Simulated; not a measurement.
# H_S in MgS (Fm-3m): charge-transition levels and formation energies, part 2 of 2

Wanted: the transition levels of a hydrogen on a lattice site in MgS (Fm-3m), from a cell of 54 host atoms with 1 S taken out and 1 H put in.

Place-levels on PBEsol runs: charge-transition levels and formation energies with image-charge correction and potential alignment at the atomic sites.

So far. Step 3 (Placing the levels, PBEsol): Under PBEsol the gap is 2.73 eV, (+2/+1) 0.00 (with band filling), (+1/0) 2.95 (outside the gap), (0/−1) 2.95 (outside the gap) eV.

## Step 4: Levels against the band edges, r2SCAN

Level of this step: place-levels on r2SCAN runs: charge-transition levels and formation energies with image-charge correction and potential alignment at the atomic sites.

r2SCAN on the same structure is run to see how far the result rests on the functional, though not on the errors that semilocal functionals share.

qm1.r2scan/input.yaml

```yaml
crystal:
  checkpoint: "../qm1.relax.run"
  host: checkpoint
total_charge: -1
basis:
  ecutwfc: 500
  xc_grid: 2
hamiltonian:
  xc: r2scan
kpoints:
  mp_grid: { grid: [2, 2, 2], shift: [0.5, 0.5, 0.5] }
scf:
  occupations: { method: fermi_dirac, width: 0.01 }
  max_iter: 100
output:
  forces: true
  eigenvalues: true
  charged_corrections:
    epsilon: 5.53
    static_epsilon: 14.81
    defect_position: [0.5, 0.5, 0.5]
checkpoint:
  write: "../qm1.r2scan.run"
  compress: false
  write_wavefunctions: false
  write_every: 100000
```

Wall time 75 s (4 threads of Arm Neoverse V2, shared host); peak memory 5.6 GiB.

levels.r2scan.yaml

```yaml
host:
  run: host.r2scan.run
states: [qm1.r2scan.run, q0_M1.r2scan.run, qp1.r2scan.run, qp2_M1.r2scan.run]
geometry_from:
  qm1.r2scan.run: qm1.relax.run
  q0_M1.r2scan.run: q0_M1.relax.run
  qp1.r2scan.run: qp1.relax.run
  qp2_M1.r2scan.run: qp2_M1.relax.run
chemical_potentials:
  S:
    energy: -905.805179
    dataset: "<sha256 of the dataset>"
  H:
    energy: -15.945667
    dataset: "<sha256 of the dataset>"
```

The run is started by

```
dft place-levels levels.r2scan.yaml -- --threads 4 --pin off --max-ram 7536MiB
```

Numbers of over 12 decimals in the logs are rounded to 6 here.

The log of the run:

```text
[...]
(+1/0) 3.351 eV above the valence edge, 0.138 eV under the conduction edge
(0/-1) 3.508 eV above the valence edge, in the conduction band
formation energy of charge +2: +1.613 eV with the Fermi level at the valence edge
formation energy of charge +1: +1.613 eV with the Fermi level at the valence edge
formation energy of charge 0: +4.964 eV with the Fermi level at the valence edge
formation energy of charge -1: +8.471 eV with the Fermi level at the valence edge
  edges by r2scan, gap 3.489 eV; the host is sampled to repeats of 21.98 Å
[... the lines on each state left out ...]
```

It took 0.2 s on 4 threads.

Under r2SCAN the gap is 3.49 eV, (+2/+1) 0.00 (with band filling), (+1/0) 3.35, (0/−1) 3.51 (outside the gap) eV; the stage before (PBEsol) gave a gap of 2.73 eV and levels within 0.56 eV of these.

## Step 5: What a wrong or other choice does

The levels are placed again with one choice changed, to see how much they rest on it.

levels.try0.yaml is levels.point.yaml with these lines changed:

```diff
-epsilon: 5.53
-static_epsilon: 14.81
+epsilon: 7.35
+static_epsilon: 19.7
```

The run is started by

```
dft place-levels levels.try0.yaml -- --threads 4 --pin off --max-ram 7536MiB
```

The log of the run:

```text
[...]
(+1/0) 2.979 eV above the valence edge, in the conduction band; not on the lower envelope
(0/-1) 2.926 eV above the valence edge, in the conduction band; not on the lower envelope
[...]
formation energy of charge +2: +1.542 eV with the Fermi level at the valence edge
formation energy of charge +1: +1.542 eV with the Fermi level at the valence edge
formation energy of charge 0: +4.521 eV with the Fermi level at the valence edge
formation energy of charge -1: +7.447 eV with the Fermi level at the valence edge
vertical -1 to 0: no energy, since no alignment is typed
vertical +1 to 0: no energy, since no alignment is typed
vertical +2 to 0: no energy, since no alignment is typed
  edges by pbesol, gap 2.727 eV; the host is sampled to repeats of 21.98 Å
[... the lines on each state left out ...]
```

Wall time 0.38 s (4 threads of Arm Neoverse V2, shared host).

The change: dielectric constants a third too high.

Levels in eV above the valence top; the changed ones are not the defect's:

|  | gap (eV) | (+2/+1) | (+1/0) | (0/−1) |
| --- | --- | --- | --- | --- |
| changed | 2.73 | 0.00 | 2.98 | 2.93 |
| as set up | 2.73 | 0.00 | 2.95 | 2.95 |

The largest shift is 0.02 eV, band-filling terms included.

## Step 6: A changed set-up

The levels are placed again with one choice changed, to see how much they rest on it.

levels.try1.yaml is levels.point.yaml with these lines changed:

```diff
-static_epsilon: 14.81
+static_epsilon: 5.53
```

The run is started by

```
dft place-levels levels.try1.yaml -- --threads 4 --pin off --max-ram 7536MiB
```

The log of the run:

```text
[...]
(+1/0) 2.794 eV above the valence edge, in the conduction band
(0/-1) 3.111 eV above the valence edge, in the conduction band
formation energy of charge +2: +1.727 eV with the Fermi level at the valence edge
formation energy of charge +1: +1.727 eV with the Fermi level at the valence edge
formation energy of charge 0: +4.521 eV with the Fermi level at the valence edge
formation energy of charge -1: +7.632 eV with the Fermi level at the valence edge
vertical -1 to 0: no energy, since no alignment is typed
vertical +1 to 0: no energy, since no alignment is typed
vertical +2 to 0: no energy, since no alignment is typed
  edges by pbesol, gap 2.727 eV; the host is sampled to repeats of 21.98 Å
[... the lines on each state left out ...]
```

The job ended after 0.37 s (4 threads of Arm Neoverse V2, shared host).

The change: the electronic dielectric constant for relaxed ions.

Levels in eV above the valence top; the changed ones are not the defect's:

|  | gap (eV) | (+2/+1) | (+1/0) | (0/−1) |
| --- | --- | --- | --- | --- |
| changed | 2.73 | 0.00 | 2.79 | 3.11 |
| as set up | 2.73 | 0.00 | 2.95 | 2.95 |

The largest shift is 0.16 eV, band-filling terms included.

## Step 7: Cost and result

Levels between neighbouring charges, in eV above each run's own valence top:

|  | gap (eV) | (+2/+1) | (+1/0) | (0/−1) | CPU time a state at this stage (restarts are quicker than cold starts) |
| --- | --- | --- | --- | --- | --- |
| PBEsol, 2×2×2 shifted mesh | 2.73 | 0.00 | 2.95 | 2.95 | 6.5 min |
| r2SCAN on PBEsol structures, 2×2×2 shifted mesh | 3.49 | 0.00 | 3.35 | 3.51 | 10 min |

## Step 8: Results

| Item | Value |
| --- | --- |
| gap of the host | 2.73 eV (PBEsol) |
| level (plus 2/plus 1) | 0.00 eV above the valence top (-0.44 eV above the valence top without the band-filling term) |
| level (plus 1/0) | 2.95 eV above the valence top, past the conduction bottom, not a change between lowest states |
| level (0/minus 1) | 2.95 eV above the valence top, past the conduction bottom, not a change between lowest states |
| lowest of the charges placed, just above the valence top (0.02 eV) | +1 |
| lowest of the charges placed, just below the conduction bottom (0.02 eV) | +1 |
| lowest formation energy at mid-gap of the charges run, Mg-rich | -0.06 eV |
| lowest formation energy at mid-gap of the charges run, S-rich | 2.93 eV |

In words: Of the charges placed (−1, 0, +1 and +2), +1 is the lowest from 0.02 eV above the valence top to 0.02 eV below the conduction bottom, a gap of 2.73 eV. States placed: +2 at 1 μB; +1 at 0 μB; 0 at 1 μB; −1 at 0 μB. Other spin states or structures, where not listed, weren't placed. The program finds carriers beyond a band edge of the host and adds a band-filling term at charge +2 (-0.44 eV); steps to such a charge show no bound level, and a defect level inside a band would be read the same way. At charge −1 and 0 the atom put in ends up to 1.4 Å from its starting place, so the name tells the start alone and the levels can join different sites. H is taken at its element; compounds, which aren't counted here, bound the chemical potentials and would shift these formation energies. The program doubts the alignment of potentials for at least one state, a sign that the cell is small. Keep in mind: PBEsol makes the gap too small and tends to spread out bound carriers.

[Logs are printed without paths, hosts, clocks, repeated set-up lines and the standing remarks that a program may print on its own settings, such as how far it seeks lower states.]

[Hosts, paths, dates, database ids (printed as entryN), source tags and the programs' standing remarks are cut or masked in the printed files.]

[Where a table of states has a column of steps, it counts the stored structures, which are thinned; the runs took as many ionic steps or more.]

[A defect's name tells the site on which it was built; relaxed atoms can leave that site.]

[For some hosts the program warned that the k-mesh of the response run may be too coarse for force constants and the static dielectric constant; such warnings are not shown here.]
